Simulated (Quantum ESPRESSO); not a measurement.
# Ca2Pb: band edges, effective masses and transport, part 3 of 6

How do electrons and holes move in Ca2Pb? Find the band edges, their curvature and the transport coefficients against doping.

Quantum ESPRESSO 7.5; DFT PBEsol, scalar-relativistic, plane waves, PseudoDojo stringent norm-conserving pseudopotentials.

So far, gap on the ground-state mesh (eV): step 2 (a first look on a coarse mesh) 0.621; step 3 (relaxing the structure) 0.622. The relaxed cell has a = 7.528 Å (conventional setting).

### 4. Ground state

The self-consistent density of the unstrained cell, on which its band runs build.

scf.in

```
&CONTROL
  calculation = 'scf'
  prefix      = 'x'
  outdir      = './tmp'
  pseudo_dir  = './pseudo'
  tprnfor     = .true.
  tstress     = .true.
/
&SYSTEM
  ibrav       = 0
  nat         = 3
  ntyp        = 2
  ecutwfc     = 88.0
  occupations = 'fixed'
  nbnd        = 23
/
&ELECTRONS
  conv_thr         = 1.0d-12
  mixing_beta      = 0.7
  electron_maxstep = 100
/
ATOMIC_SPECIES
 Ca     40.0780  Ca.upf
 Pb    207.2000  Pb.upf
CELL_PARAMETERS angstrom
     0.000000000    3.764193452    3.764193452
     3.764193452    0.000000000    3.764193452
     3.764193452    3.764193452    0.000000000
ATOMIC_POSITIONS crystal
 Ca     0.750000000   0.750000000   0.750000000
 Ca     0.250000000   0.250000000   0.250000000
 Pb     0.000000000   0.000000000   0.000000000
K_POINTS automatic
 6 6 6 0 0 0
```

Started as:

```
$ OMP_NUM_THREADS=1 mpirun -n 4 pw.x -nk 4 -in scf.in > scf.out
```

Output:

```text
[banner, memory and clock lines left out]
Program PWSCF v.7.5

     Message from routine setup:
     using ibrav=0 with symmetry is DISCOURAGED, use correct ibrav instead

     G-vector sticks info

     bravais-lattice index     =            0
     lattice parameter (alat)  =      10.0597  a.u.
     unit-cell volume          =     719.8507 (a.u.)^3
     number of atoms/cell      =            3
     number of atomic types    =            2
     number of electrons       =        42.00
     number of Kohn-Sham states=           23
     kinetic-energy cutoff     =      88.0000  Ry
     charge density cutoff     =     352.0000  Ry
     scf convergence threshold =      1.0E-12
     mixing beta               =       0.7000
     number of iterations used =            8  plain     mixing
     Exchange-correlation= PBESOL
                           (   1   4  10   8   0   0   0)

     celldm(1)=  10.059718  celldm(2)=   0.000000  celldm(3)=   0.000000
     celldm(4)=   0.000000  celldm(5)=   0.000000  celldm(6)=   0.000000

     crystal axes: (cart. coord. in units of alat)
               a(1) = (   0.000000   0.707107   0.707107 )
               a(2) = (   0.707107   0.000000   0.707107 )
               a(3) = (   0.707107   0.707107   0.000000 )

     reciprocal axes: (cart. coord. in units 2 pi/alat)
               b(1) = ( -0.707107  0.707107  0.707107 )
               b(2) = (  0.707107 -0.707107  0.707107 )
               b(3) = (  0.707107  0.707107 -0.707107 )

     PseudoPot. # 1 for Ca read from file:
     ./pseudo/Ca.upf
     Pseudo is Norm-conserving + core correction, Zval = 10.0
     Using radial grid of 1746 points,  6 beta functions with:
                l(1) =   0
                l(2) =   0
                l(3) =   1
                l(4) =   1
                l(5) =   2
                l(6) =   2

     PseudoPot. # 2 for Pb read from file:
     ./pseudo/Pb.upf
     Pseudo is Norm-conserving + core correction, Zval = 22.0
     Using radial grid of 1678 points,  6 beta functions with:
                l(1) =   0
                l(2) =   0
                l(3) =   1
                l(4) =   1
                l(5) =   2
                l(6) =   2

     atomic species   valence    mass     pseudopotential
     Ca               10.00    40.07800     Ca( 1.00)
     Pb               22.00   207.20000     Pb( 1.00)

     48 Sym. Ops., with inversion, found

   Cartesian axes

     site n.     atom                  positions (alat units)
         1        Ca     tau(   1) = (   1.0606602   1.0606602   1.0606602  )
         2        Ca     tau(   2) = (   0.3535534   0.3535534   0.3535534  )
         3        Pb     tau(   3) = (   0.0000000   0.0000000   0.0000000  )

     number of k points=    16
                       cart. coord. in units 2pi/alat
        k(    1) = (   0.0000000   0.0000000   0.0000000), wk =   0.0092593
        k(    2) = (   0.1178511   0.1178511  -0.1178511), wk =   0.0740741
        k(    3) = (   0.2357023   0.2357023  -0.2357023), wk =   0.0740741
        k(    4) = (  -0.3535534  -0.3535534   0.3535534), wk =   0.0370370
        k(    5) = (   0.2357023   0.0000000  -0.0000000), wk =   0.0555556
        k(    6) = (   0.3535534   0.1178511  -0.1178511), wk =   0.2222222
        k(    7) = (  -0.2357023  -0.4714045   0.4714045), wk =   0.2222222
        k(    8) = (  -0.1178511  -0.3535534   0.3535534), wk =   0.2222222
        k(    9) = (   0.0000000  -0.2357023   0.2357023), wk =   0.1111111
        k(   10) = (   0.4714045   0.0000000  -0.0000000), wk =   0.0555556
        k(   11) = (  -0.1178511  -0.5892557   0.5892557), wk =   0.2222222
        k(   12) = (  -0.0000000  -0.4714045   0.4714045), wk =   0.1111111
        k(   13) = (  -0.7071068   0.0000000   0.0000000), wk =   0.0277778
        k(   14) = (  -0.2357023  -0.4714045   0.7071068), wk =   0.2222222
        k(   15) = (  -0.1178511  -0.3535534   0.5892557), wk =   0.2222222
        k(   16) = (  -0.7071068   0.2357023   0.0000000), wk =   0.1111111

     Dense  grid:    80251 G-vectors     FFT dimensions: (  64,  64,  64)

     Initial potential from superposition of free atoms

     starting charge      41.9887, renormalised to      42.0000
     Starting wfcs are   23 randomized atomic wfcs

     per-process dynamical memory:    74.3 Mb

     Self-consistent Calculation

     iteration #  1     ecut=    88.00 Ry     beta= 0.70
     Davidson diagonalization with overlap
     ethr =  1.00E-02,  avg # of iterations =  7.9

     Threshold (ethr) on eigenvalues was too large:
     Diagonalizing with lowered threshold

     Davidson diagonalization with overlap
     ethr =  2.51E-04,  avg # of iterations =  5.7

     total energy              =    -573.84539830 Ry
     estimated scf accuracy    <       0.07510726 Ry

     iteration #  2     ecut=    88.00 Ry     beta= 0.70
     Davidson diagonalization with overlap
     ethr =  1.79E-04,  avg # of iterations =  3.5

     total energy              =    -573.85447241 Ry
     estimated scf accuracy    <       0.00511072 Ry

     iteration #  3     ecut=    88.00 Ry     beta= 0.70
     Davidson diagonalization with overlap
     ethr =  1.22E-05,  avg # of iterations =  7.2

     total energy              =    -573.85621643 Ry
     estimated scf accuracy    <       0.00122680 Ry

     iteration #  4     ecut=    88.00 Ry     beta= 0.70
     Davidson diagonalization with overlap
     ethr =  2.92E-06,  avg # of iterations =  5.6

     total energy              =    -573.85654774 Ry
     estimated scf accuracy    <       0.00003840 Ry

     iteration #  5     ecut=    88.00 Ry     beta= 0.70
     Davidson diagonalization with overlap
     ethr =  9.14E-08,  avg # of iterations =  4.8

     total energy              =    -573.85656456 Ry
     estimated scf accuracy    <       0.00000086 Ry

     iteration #  6     ecut=    88.00 Ry     beta= 0.70
     Davidson diagonalization with overlap
     ethr =  2.05E-09,  avg # of iterations =  6.3

     total energy              =    -573.85656512 Ry
     estimated scf accuracy    <       0.00000004 Ry

     iteration #  7     ecut=    88.00 Ry     beta= 0.70
     Davidson diagonalization with overlap
     ethr =  9.18E-11,  avg # of iterations =  5.6

     total energy              =    -573.85656514 Ry
     estimated scf accuracy    <          9.7E-10 Ry

     iteration #  8     ecut=    88.00 Ry     beta= 0.70
     Davidson diagonalization with overlap
     ethr =  2.31E-12,  avg # of iterations =  6.5

     total energy              =    -573.85656514 Ry
     estimated scf accuracy    <          6.2E-11 Ry

     iteration #  9     ecut=    88.00 Ry     beta= 0.70
     Davidson diagonalization with overlap
     ethr =  1.47E-13,  avg # of iterations =  4.8

     total energy              =    -573.85656514 Ry
     estimated scf accuracy    <          1.8E-12 Ry

     iteration # 10     ecut=    88.00 Ry     beta= 0.70
     Davidson diagonalization with overlap
     ethr =  1.00E-13,  avg # of iterations =  1.0

     End of self-consistent calculation

          k = 0.0000 0.0000 0.0000 (  9985 PWs)   bands (ev):

  -131.4237 -73.0388 -73.0388 -73.0388 -33.9963 -33.9725 -15.1187 -15.1187
   -15.1187 -15.0256 -15.0256 -15.0256  -8.4527  -8.4527  -8.4527  -8.4194
    -8.4194  -1.0146   6.5800   6.5800   6.5800   7.8184   8.7069

          k = 0.1179 0.1179-0.1179 (  9994 PWs)   bands (ev):

  -131.4237 -73.0388 -73.0388 -73.0388 -33.9947 -33.9741 -15.1126 -15.1126
   -15.1125 -15.0342 -15.0320 -15.0320  -8.4559  -8.4532  -8.4532  -8.4189
    -8.4189  -0.9096   5.8286   6.6389   6.6389   8.7563   8.8234

          k = 0.2357 0.2357-0.2357 ( 10080 PWs)   bands (ev):

  -131.4237 -73.0388 -73.0388 -73.0388 -33.9902 -33.9784 -15.0969 -15.0959
   -15.0959 -15.0544 -15.0494 -15.0494  -8.4624  -8.4544  -8.4544  -8.4180
    -8.4180  -0.6825   5.0695   6.7536   6.7536   8.9457   9.2781

          k =-0.3536-0.3536 0.3536 ( 10002 PWs)   bands (ev):

  -131.4237 -73.0388 -73.0388 -73.0388 -33.9843 -33.9842 -15.0800 -15.0740
   -15.0740 -15.0735 -15.0717 -15.0717  -8.4657  -8.4549  -8.4549  -8.4175
    -8.4175  -0.5585   4.7841   6.8088   6.8088   9.0474   9.1371

          k = 0.2357 0.0000-0.0000 ( 10013 PWs)   bands (ev):

  -131.4237 -73.0388 -73.0388 -73.0388 -33.9943 -33.9745 -15.1212 -15.1212
   -15.0906 -15.0567 -15.0236 -15.0236  -8.4566  -8.4536  -8.4536  -8.4192
    -8.4183  -0.8750   5.7219   6.6286   6.6286   8.5851   9.1892

          k = 0.3536 0.1179-0.1179 ( 10036 PWs)   bands (ev):

  -131.4237 -73.0388 -73.0388 -73.0388 -33.9911 -33.9775 -15.1175 -15.1168
   -15.0857 -15.0638 -15.0291 -15.0285  -8.4614  -8.4551  -8.4546  -8.4187
    -8.4173  -0.6884   5.2112   6.5632   6.7062   8.4836   8.9398

          k =-0.2357-0.4714 0.4714 ( 10024 PWs)   bands (ev):

  -131.4237 -73.0388 -73.0388 -73.0388 -33.9862 -33.9823 -15.1106 -15.1034
   -15.1006 -15.0458 -15.0451 -15.0394  -8.4647  -8.4571  -8.4552  -8.4179
    -8.4169  -0.5259   4.9561   6.3031   6.7893   8.4689   9.1830

          k =-0.1179-0.3536 0.3536 ( 10026 PWs)   bands (ev):

  -131.4237 -73.0388 -73.0388 -73.0388 -33.9877 -33.9809 -15.1235 -15.0825
   -15.0768 -15.0688 -15.0683 -15.0242  -8.4634  -8.4572  -8.4549  -8.4176
    -8.4175  -0.5668   5.0501   6.2448   6.8022   8.6118   9.1479

          k = 0.0000-0.2357 0.2357 ( 10015 PWs)   bands (ev):

[...]
-8.4181  -0.7632   5.3987   6.4823   6.7296   8.7486   8.8478

          k = 0.4714 0.0000-0.0000 ( 10053 PWs)   bands (ev):

[...]
-8.4162  -0.5759   4.9968   6.7150   6.7150   7.9154   8.8701

          k =-0.1179-0.5893 0.5893 ( 10035 PWs)   bands (ev):

[...]
-8.4157  -0.4541   4.9602   6.2496   6.7612   7.7845   8.8882

          k =-0.0000-0.4714 0.4714 ( 10011 PWs)   bands (ev):

[...]
-8.4164  -0.4512   5.4138   5.4827   6.8004   8.0510   9.3375

          k =-0.7071 0.0000 0.0000 ( 10086 PWs)   bands (ev):

  -131.4237 -73.0388 -73.0388 -73.0388 -33.9881 -33.9803 -15.1485 -15.1284
   -15.1284 -15.0176 -15.0176 -15.0050  -8.4689  -8.4561  -8.4561  -8.4189
    -8.4151  -0.4145   4.7787   6.7517   6.7517   7.4303   8.3974

          k =-0.2357-0.4714 0.7071 ( 10038 PWs)   bands (ev):

  -131.4237 -73.0388 -73.0388 -73.0388 -33.9882 -33.9803 -15.1305 -15.1138
   -15.0984 -15.0483 -15.0367 -15.0167  -8.4636  -8.4580  -8.4553  -8.4183
    -8.4166  -0.5325   5.1109   6.1649   6.6886   8.2426   9.1090

          k =-0.1179-0.3536 0.5893 ( 10052 PWs)   bands (ev):

  -131.4237 -73.0388 -73.0388 -73.0388 -33.9842 -33.9842 -15.1323 -15.1273
   -15.0739 -15.0731 -15.0211 -15.0182  -8.4635  -8.4607  -8.4558  -8.4178
    -8.4164  -0.4511   5.2444   5.7488   6.6315   8.1728   9.2391

          k =-0.7071 0.2357 0.0000 ( 10040 PWs)   bands (ev):

  -131.4237 -73.0388 -73.0388 -73.0388 -33.9862 -33.9823 -15.1441 -15.1328
   -15.1010 -15.0456 -15.0149 -15.0078  -8.4658  -8.4594  -8.4561  -8.4182
    -8.4158  -0.4136   5.1139   5.9974   6.4725   7.9294   9.0080

     highest occupied, lowest unoccupied level (ev):     6.8088    7.4303

!    total energy              =    -573.85656514 Ry
     estimated scf accuracy    <          2.7E-13 Ry

     The total energy is the sum of the following terms:
     one-electron contribution =    -380.11755196 Ry
     hartree contribution      =     188.08829839 Ry
     xc contribution           =     -96.46756914 Ry
     ewald contribution        =    -285.35974243 Ry

     convergence has been achieved in  10 iterations

     Forces acting on atoms (cartesian axes, Ry/au):

     atom    1 type  1   force =     0.00000000   -0.00000000   -0.00000000
     atom    2 type  1   force =    -0.00000000    0.00000000    0.00000000
     atom    3 type  2   force =     0.00000000   -0.00000000   -0.00000000

     Total force =     0.000000     Total SCF correction =     0.000000

     Computing stress (Cartesian axis) and pressure

          total   stress  (Ry/bohr**3)                   (kbar)     P=       -0.00
  -0.00000002   0.00000000   0.00000000           -0.00        0.00        0.00
   0.00000000  -0.00000002   0.00000000            0.00       -0.00        0.00
   0.00000000   0.00000000  -0.00000002            0.00        0.00       -0.00

     XML data file, charge density, pseudopotentials, collected wavefunctions
```

The job ended after 17 s (4 MPI ranks of Arm Neoverse V2, shared host; peak memory 0.15 GiB).

At this level the gap is 0.62 eV on the k-mesh of the self-consistent run, which can miss the band edges.

(Continued in part 4 of 6.)

[Launcher and loader lines and one remark on files are left out of these logs.]

[Logs are printed without paths, hosts, clocks, repeated set-up lines and the standing remarks that a program may print on its own settings, such as how far it seeks lower states.]

[Hosts, paths, dates, database ids (printed as entryN), source tags and the programs' standing remarks are cut or masked in the printed files.]
